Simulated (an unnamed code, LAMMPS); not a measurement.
# Relaxing amorphous carbon (214 atoms)

How does amorphous carbon (214 atoms) relax, and what do bonds, charges and levels look like afterwards?

Calculated with the unnamed code; Kohn-Sham DFT, r2SCAN, PAW (set soft_2), plane waves.

## 1. The structure

The cell holds 214 atoms: 214 C. Cell: a = 11.308 Å, b = 11.308 Å, c = 11.308 Å, α = 90.0°, β = 90.0°, γ = 90.0°. 214 atoms (214 C) placed at random at 2.95 g/cm³, melted at 5500 K for 10 ps at fixed volume with the Tersoff potential (Tersoff, Phys. Rev. B 39, 5566 (1989)). Quenched from 5500 K to 700 K at 100 K/ps and fixed volume, held 5 ps, then minimised at fixed cell.

Limits known from the start: The quench rate of 100 K/ps is many orders above laboratory rates, so the cell is likely richer in defects and strain than a real sample. The network of bonds at the start is that of the classical potential that made the cell. Only the Γ point is sampled, in a cell whose shortest periodic width is 11 Å.

## 2. How the cell was made

A classical potential supplies the starting structure, since it reaches far longer times than DFT.

This step: classical MD, Tersoff potential (Tersoff, Phys. Rev. B 39, 5566 (1989)) (LAMMPS 22 Jul 2025 - Update 4).

The input, in.lmp:

```
# melt-quench of C214
units metal
atom_style atomic
boundary p p p
region box block 0 11.3077 0 11.3077 0 11.3077
create_box 1 box
mass 1 12.0110   # C
create_atoms 1 random 214 706943 NULL overlap 1.36 maxtry 2000
pair_style tersoff
pair_coeff * * SiCGe.tersoff C
neigh_modify delay 0 every 1 check yes
thermo_style custom step time temp pe press density
thermo_modify norm yes
timestep 0.0005
thermo 100
min_style cg
minimize 1e-4 1e-4 200 2000
reset_timestep 0
velocity all create 5500 706944 mom yes dist gaussian
fix lim all nve/limit 0.05
fix lan all langevin 5500 5500 0.05 706945 zero yes
thermo 500
run 1000 post no
unfix lim
unfix lan
thermo 3333
fix md all nvt temp 5500 5500 0.05
run 20000 post no
unfix md
thermo 9600
fix md all nvt temp 5500 700 0.05
run 96000 post no
unfix md
thermo 5000
fix md all nvt temp 700 700 0.05
run 10000 post no
unfix md
thermo 100
min_style cg
minimize 0 1e-3 2000 20000
write_dump all custom glass.dump id type xs ys zs modify sort id
```

Launch:

```bash
lmp -in in.lmp -log none -nocite
```

Numbers of over 12 decimals in the logs are rounded to 6 here.

Log:

```text
LAMMPS (22 Jul 2025 - Update 4)
Created orthogonal box = (0 0 0) to (11.3077 11.3077 11.3077)
Created 214 atoms
   Step          Time           Temp          PotEng         Press         Density
         0   0              0             -2.4306166      1064027.4      2.9520191
        47   0.0235         0             -5.6779115      190028.7       2.9520191
Minimization stats:
  Stopping criterion = energy tolerance
  Energy initial, next-to-last, final =
      -2.4306166416102   -5.6775263832562  -5.67791149265238
  Force two-norm initial, final = 239.94536 59.258952
  Iterations, force evaluations = 47 76
   Step          Time           Temp          PotEng         Press         Density
         0   0              5500          -5.6779115      301896.01      2.9520191
       500   0.25           6291.3725     -5.7650938      320786.05      2.9520191
      1000   0.5            5450.6638     -5.8814928      393956.15      2.9520191
   Step          Time           Temp          PotEng         Press         Density
      1000   0.5            5450.6638     -5.8814928      393956.15      2.9520191
      3333   1.6665         4813.5611     -5.9990026      400689.02      2.9520191
      6666   3.333          6079.5776     -6.0023646      275960.96      2.9520191
      9999   4.9995         5469.4573     -6.0002791      378446.42      2.9520191
     13332   6.666          5445.2119     -5.9843703      365831.04      2.9520191
     16665   8.3325         5580.4995     -6.0738964      399011.75      2.9520191
     19998   9.999          5490.5064     -5.9610155      367455.45      2.9520191
[... 1 line left out ...]
   Step          Time           Temp          PotEng         Press         Density
[... 12 lines left out ...]
   Step          Time           Temp          PotEng         Press         Density
[... 3 lines left out ...]
    127000   63.5           703.73088     -6.8703742      98115.911      2.9520191
   Step          Time           Temp          PotEng         Press         Density
    127000   63.5           703.73088     -6.8703742      98115.911      2.9520191
    127100   63.55          703.73088     -6.9640211      90265.876      2.9520191
    127182   63.591         703.73088     -6.964029       90534.391      2.9520191
Minimization stats:
  Stopping criterion = linesearch alpha is zero
  Energy initial, next-to-last, final =
     -6.87037419231036  -6.96402901423134  -6.96402901423134
  Force two-norm initial, final = 51.089063 0.014006631
  Iterations, force evaluations = 182 1080
```

## 3. Single point at the start

The forces at the start show how far the geometry lies from a minimum of this functional.

The input, input.yaml:

```yaml
crystal:
  lattice:
    - [11.3077, 0.0, 0.0]
    - [0.0, 11.3077, 0.0]
    - [0.0, 0.0, 11.3077]
  atoms:
    - { symbol: C, position: [0.08435, 0.70383, 0.27105] }
    - { symbol: C, position: [0.58165, 0.85394, 0.07702] }
    - { symbol: C, position: [0.30888, 0.96363, 0.79874] }
    - { symbol: C, position: [0.61719, 0.41796, 0.85272] }
    - { symbol: C, position: [0.52432, 0.70138, 0.54878] }
    - { symbol: C, position: [0.86996, 0.94998, 0.60388] }
    - { symbol: C, position: [0.29682, 0.18463, 0.06983] }
    - { symbol: C, position: [0.14595, 0.04422, 0.28553] }
    - { symbol: C, position: [0.82182, 0.25233, 0.08801] }
    - { symbol: C, position: [0.60553, 0.15139, 0.65045] }
    - { symbol: C, position: [0.29506, 0.83606, 0.99774] }
    - { symbol: C, position: [0.90385, 0.63446, 0.36362] }
    - { symbol: C, position: [0.86586, 0.04474, 0.12584] }
    - { symbol: C, position: [0.48776, 0.35669, 0.53987] }
    - { symbol: C, position: [0.9922, 0.88669, 0.20642] }
    - { symbol: C, position: [0.623, 0.21967, 0.75705] }
    - { symbol: C, position: [0.05084, 0.6002, 0.56512] }
    - { symbol: C, position: [0.16695, 0.63774, 0.75517] }
    - { symbol: C, position: [0.85789, 0.05146, 0.68357] }
    - { symbol: C, position: [0.09762, 0.91868, 0.97905] }
    - { symbol: C, position: [0.57725, 0.92878, 0.8516] }
    - { symbol: C, position: [0.19869, 0.36323, 0.77995] }
    - { symbol: C, position: [0.73121, 0.21758, 0.81612] }
    - { symbol: C, position: [0.51774, 0.4602, 0.93098] }
    - { symbol: C, position: [0.89869, 0.41278, 0.40212] }
    - { symbol: C, position: [0.48716, 0.24263, 0.03962] }
    - { symbol: C, position: [0.47566, 0.09573, 0.86809] }
    - { symbol: C, position: [0.27961, 0.96036, 0.5656] }
    - { symbol: C, position: [0.55494, 0.90287, 0.27986] }
    - { symbol: C, position: [0.9637, 0.01129, 0.41358] }
    - { symbol: C, position: [0.66666, 0.11673, 0.08221] }
    - { symbol: C, position: [0.89772, 0.49875, 0.0396] }
    [... 176 atom lines left out ...]
    - { symbol: C, position: [0.27898, 0.0966, 0.5841] }
    - { symbol: C, position: [0.3095, 0.43919, 0.78474] }
    - { symbol: C, position: [0.95249, 0.68774, 0.7484] }
    - { symbol: C, position: [0.76228, 0.10968, 0.87649] }
    - { symbol: C, position: [0.18667, 0.38812, 0.4617] }
    - { symbol: C, position: [0.00181, 0.7299, 0.54289] }
kpoints:
  mp_grid: { grid: [1, 1, 1] }
hamiltonian:
  xc: r2scan
scf:
  occupations: { method: fermi_dirac, width: 0.025 }
output:
  forces: true
  stress: true
  populations: true
  dos:
    method: { smearing: { sigma: 0.15 } }
    de: 0.1
    projected: { site_lists: { C: [C] } }
  eigenvalues: true
```

Launch:

```bash
dft run input.yaml --threads 4 --pin off --max-ram 8192MiB --backend cpu --events-out ev --progress --plain --runs-dir out
```

Log:

```text
Engine: dft, aarch64-unknown-linux-gnu
Pseudopotentials: kind: paw
Pseudopotential: C, paw, valence charge 4, recommended cutoff 500 eV (meta_gga), C.paw
Functional definition: r2SCAN
  parameter k0 = 0.174
  parameter k1 = 0.065
  parameter a1 = 4.9479
  exchange = r2scan_x(k0 = k0, k1 = k1, a1 = a1)
  correlation = r2scan_c
Crystal: 214 atoms, lattice volume = 1445.849 Å³
Basis set: ecut = 500 eV, 36785 PW (Γ), exchange–correlation on 360×360×360 points (64 copies of the dense FFT grid, shifted against one another)
Bands: 642, of which v1, the nominal top of the filled ones, is band 428 counted from 1 (427 counted from 0)
Symmetry: 1 space group operations
Space group: P1 (ITA 1), of the structure as read, at distance tolerance 1.1e-4 Å
k-points: 1
Non-local potential: C, projectors of the file, l = 0: 2, l = 1: 2, l = 2: 1
PAW form: soft (Blöchl's): semilocal exchange-correlation on the pseudo side does not see the compensation charge
PAW frozen core: C, regenerated for the run's functional (the file was generated under x = pbe(κ = 0.804, μ = 0.219515), c = pbe(β = 0.066725))
PAW one-centre angular grid: C, 302 points (default); XC on 239 of its mesh's 2573 points in the sphere
Initial density: superposition of atomic densities (neutral atoms: chi_scale 0, normalization atom), corrected by the library's trained network
Initial wavefunctions: pseudopotential atomic-orbital guess
Functional: x = r2scan, c = r2scan; τ floored in thin density (d = 2e-4 eV/Å³)
SCF iter   1: F=—  HF=-53637.314164 eV  |F-HF|=—  |Δ(HF+E_count)|=         —  Δρ=1.89e-2  dr2=1.02e1  dr2_τ=3.61e1  ethr=1.77e-3  ⟨swp⟩=6.0  Hψ=2599  notcnv=0  defer=181
preconditioner: auto → Resta (q_TF=auto, 2.500 Å⁻¹)  ε∞=4.3  [insulator: Δε(μ)=0.138 eV  Ē_g=15.830 eV  σ=0.025 eV  W_gap=0.88  n_scr=388 (ndim 8)  ℏωp=28.6 eV  f_vac=0.001  D(μ)=11.81/eV (n_scr^D=32)  ε∞_Penn≈4.3]
SCF iter   2: F=—  HF=-53641.420553 eV  |F-HF|=—  |Δ(HF+E_count)|=    4.11e0  Δρ=1.45e-2  dr2=1.09e1  dr2_τ=4.14e-1  ethr=1.19e-3  ⟨swp⟩=3.0  Hψ=1114  notcnv=0  defer=190
preconditioner: auto → Kerker (q_TF=auto, 2.500 Å⁻¹)  [metal: Δε(μ)=0.049 eV  Ē_g=15.808 eV  σ=0.025 eV  W_gap=0.45  n_scr=388 (ndim 8)  ℏωp=28.6 eV  f_vac=0.001  D(μ)=44.42/eV (n_scr^D=340)]
SCF iter   3: F=—  HF=-53640.934319 eV  |F-HF|=—  |Δ(HF+E_count)|=   4.86e-1  Δρ=7.78e-3  dr2=7.19e-1  dr2_τ=3.05e-2  ethr=1.19e-3  ⟨swp⟩=2.0  Hψ=490  notcnv=0  defer=190
preconditioner: auto → Resta (q_TF=auto, 2.500 Å⁻¹)  ε∞=4.3  [insulator: Δε(μ)=0.110 eV  Ē_g=15.806 eV  σ=0.025 eV  W_gap=0.80  n_scr=388 (ndim 8)  ℏωp=28.6 eV  f_vac=0.001  D(μ)=19.68/eV (n_scr^D=80)  ε∞_Penn≈4.3]
SCF iter   4: F=—  HF=-53641.059796 eV  |F-HF|=—  |Δ(HF+E_count)|=   1.25e-1  Δρ=6.71e-3  dr2=2.52e0  dr2_τ=8.74e-2  ethr=8.40e-5  ⟨swp⟩=9.0  Hψ=797  notcnv=0  defer=190
SCF iter   5: F=—  HF=-53640.934201 eV  |F-HF|=—  |Δ(HF+E_count)|=   1.26e-1  Δρ=2.31e-3  dr2=3.68e-1  dr2_τ=1.14e-2  ethr=8.40e-5  ⟨swp⟩=2.0  Hψ=766  notcnv=0  defer=190
SCF iter   6: F=—  HF=-53640.916467 eV  |F-HF|=—  |Δ(HF+E_count)|=   1.77e-2  Δρ=9.42e-4  dr2=3.57e-2  dr2_τ=1.81e-3  ethr=4.30e-5  ⟨swp⟩=2.0  Hψ=505  notcnv=0  defer=190
SCF iter   7: F=—  HF=-53640.915203 eV  |F-HF|=—  |Δ(HF+E_count)|=   1.26e-3  Δρ=5.51e-4  dr2=1.04e-2  dr2_τ=4.75e-4  ethr=4.17e-6  ⟨swp⟩=2.0  Hψ=644  notcnv=0  defer=190
SCF iter   8: F=—  HF=-53640.915394 eV  |F-HF|=—  |Δ(HF+E_count)|=   1.91e-4  Δρ=3.42e-4  dr2=5.98e-3  dr2_τ=2.04e-4  ethr=1.21e-6  ⟨swp⟩=2.0  Hψ=734  notcnv=0  defer=190
SCF iter   9: F=—  HF=-53640.915201 eV  |F-HF|=—  |Δ(HF+E_count)|=   1.94e-4  Δρ=1.54e-4  dr2=6.39e-4  dr2_τ=4.21e-5  ethr=6.98e-7  ⟨swp⟩=2.0  Hψ=471  notcnv=0  defer=190
SCF iter  10: F=—  HF=-53640.915301 eV  |F-HF|=—  |Δ(HF+E_count)|=   1.00e-4  Δρ=7.65e-5  dr2=2.23e-4  dr2_τ=1.35e-5  ethr=7.47e-8  ⟨swp⟩=2.0  Hψ=736  notcnv=0  defer=190
SCF iter  11: F=—  HF=-53640.915277 eV  |F-HF|=—  |Δ(HF+E_count)|=   2.37e-5  Δρ=3.55e-5  dr2=2.86e-5  dr2_τ=2.11e-6  ethr=2.60e-8  ⟨swp⟩=2.0  Hψ=478  notcnv=0  defer=190
SCF iter  12: F=—  HF=-53640.919275 eV  |F-HF|=—  |Δ(HF+E_count)|=   4.00e-3  Δρ=2.20e-5  dr2=9.35e-6  dr2_τ=5.59e-7  ethr=3.34e-9  ⟨swp⟩=1.0  Hψ=642  notcnv=0  defer=190
SCF iter  13: F=—  HF=-53640.919277 eV  |F-HF|=—  |Δ(HF+E_count)|=   2.23e-6  Δρ=1.37e-5  dr2=4.48e-6  dr2_τ=2.31e-7  ethr=1.09e-9  ⟨swp⟩=3.0  Hψ=923  notcnv=0  defer=190
SCF iter  14: F=—  HF=-53640.919277 eV  |F-HF|=—  |Δ(HF+E_count)|=   3.91e-7  Δρ=7.17e-6  dr2=2.79e-6  dr2_τ=1.21e-7  ethr=5.23e-10  ⟨swp⟩=2.0  Hψ=498  notcnv=0  defer=190
SCF iter  15: F=—  HF=-53640.919277 eV  |F-HF|=—  |Δ(HF+E_count)|=   1.73e-8  Δρ=3.18e-6  dr2=3.65e-7  dr2_τ=1.93e-8  ethr=3.26e-10  ⟨swp⟩=2.0  Hψ=472  notcnv=0  defer=190
SCF iter  16: F=-53640.919277 eV  HF=-53640.919277 eV  |F-HF|=4.46e-8  |Δ(HF+E_count)|=   1.16e-9  Δρ=1.78e-6  dr2=8.72e-8  dr2_τ=5.14e-9  ethr=1.17e-11  ⟨swp⟩=16.0  Hψ=3839  notcnv=0
SCF 1 converged in 16 iterations: F = -53640.919277 eV  dr2 = 8.72e-8
  greatest PAW one-centre occupation: 0.706 electrons in one spin orbital (limit 2), on the C atom at site 175 (counted from 0), in its partial waves of l = 0
SCF converged after 16 iterations
Free energy (F): -53640.919277 eV
Harris-Foulkes:  -53640.919277 eV  (|F-HF|=4.46e-8)
Internal energy: -53640.862173 eV  (E = F + TS)
E sigma→0 (E₀):  -53640.890725 eV
Entropy (-TS):   -0.057105 eV (-0.267 meV/atom)
Fermi energy:    10.950476 eV
--- Per-component energies (eV) ---
  E_band       = 982.023439
  E_kinetic    = 19333.852944
  E_local      = -20292.651812  (includes V_loc(G=0)·N_el)
  E_nonlocal   = 5697.544560
  E_hartree    = 5411.152682
  E_xc         = -10094.500470
  E_vxc        = -13961.772363  (∫ρ·V_xc dr)
  E_paw        = -21532.683644  (= ΣΔE_a)
  E_vpaw       = -1374.135099  (= ΣTr[D̂ρ^β])
  E_aug_tail   = 0.000909  (compensation charges beyond the density's cutoff)
  E_vtau       = 756.868711  (kinetic-family band-sum trace: ∫τ·v_τ [+ j·A + Jᵃ·Aᵃ] dr)
  E_ewald      = -32158.275762
  E_core_change = -5.301580  (= ΣΔE_core)
  E_smearing   = -0.057105  (= −TS)
  E_closure    = -0.000000  (closes the sum)
  Σ components = -53640.919277   (vs F -53640.919277, Δ=0.00e0)
--- Forces (eV/Å), atoms counted from 1 ---
  atom   1  C      0.60529264     1.75630027     2.08463398
  atom   2  C      0.15792887    -0.51134317    -1.11925753
  atom   3  C      1.01078647    -1.43227164     0.19784308
  atom   4  C     -0.46953338    -0.02705987     2.64149089
  atom   5  C     -0.55287634    -0.46017864    -2.14691804
  atom   6  C     -2.66478966    -3.17025445    -1.53483339
  atom   7  C     -1.08640367    -1.64081328     3.17649875
  atom   8  C      3.53808082     1.57309557     0.95875734
  atom   9  C      2.87335973     0.89333746    -0.49673195
  atom  10  C     -0.94456268    -0.42048925    -0.47438615
  atom  11  C      1.44086316     1.55954801    -4.05673832
  atom  12  C      1.43162813     1.93974243     0.89176001
  atom  13  C      0.34737191     0.08725297    -2.26009195
  atom  14  C      1.53964570     0.03310634    -0.50739033
[...]
atom 213  C      4.15796226    -2.00834603     1.29957451
  atom 214  C      0.08496134     0.03633435    -0.62212113
  max |Σ_I F_I| component: 1.53e-4 eV/Å
--- Stress (GPa, compression-positive) ---
       -2.227095      -2.646422      -0.915201
       -2.646422       4.561285       3.339972
       -0.915201       3.339972       0.155438
  P = ⅓ Tr σ = 0.8299 GPa (8.299 kbar)
--- Band table (eV) ---
  k-point 0: bands = ["-11.6505", "-11.0049", "-10.7811", "-10.6426", [... 626 levels ...], "21.0153", "21.0189", "21.0303", "21.0998", "21.1212", "21.1798", "21.2162", "21.2266", "21.2476", "21.2723", "21.3069", "21.3151"]
--- Löwdin populations: 214 sites ---
  site symbol       q [e]
     0      C      3.9723
     1      C      3.9510
     2      C      3.9537
[...]
213      C      3.9922
  spilling = 0.006700 (of n_electrons = 856.000000)
```

Run time: 2.4 min. Hardware: 4 threads of Arm Neoverse V1, shared host; peak memory 5 GiB; 9.5 min of CPU time.

Numbers from this run:

```
free energy                             : -53640.9193 eV
free energy per atom                    : -250.6585 eV/atom
SCF cycles                              : 16
pressure                                : 0.8299 GPa
r.m.s. force component                  : 1.427 eV/Å
longest force                           : 5.093 eV/Å
Fermi energy                            : 10.95 eV
levels partly filled by over 2 per cent : 4
spilling of the projection              : 0.0067
```

The r.m.s. force component of 1.4 eV/Å and the pressure of 0.83 GPa set the starting point.

Neighbours are counted within 1.85 Å (C-C).

Length of the force by element and coordination:

```tsv
element	coordination	atoms	mean length of the force (eV/Å)	spread	least	most
C	all	214	2.23	1.06	0.227	5.09
C	3	152	2.54	1.06	0.355	5.09
C	4	62	1.48	0.618	0.227	3.17
```

(Continued in part 2 of 2.)

[Logs are printed without paths, hosts, clocks, repeated set-up lines and the standing remarks that a program may print on its own settings, such as how far it seeks lower states.]

[Hosts, paths, dates, database ids (printed as entryN), source tags and the programs' standing remarks are cut or masked in the printed files.]
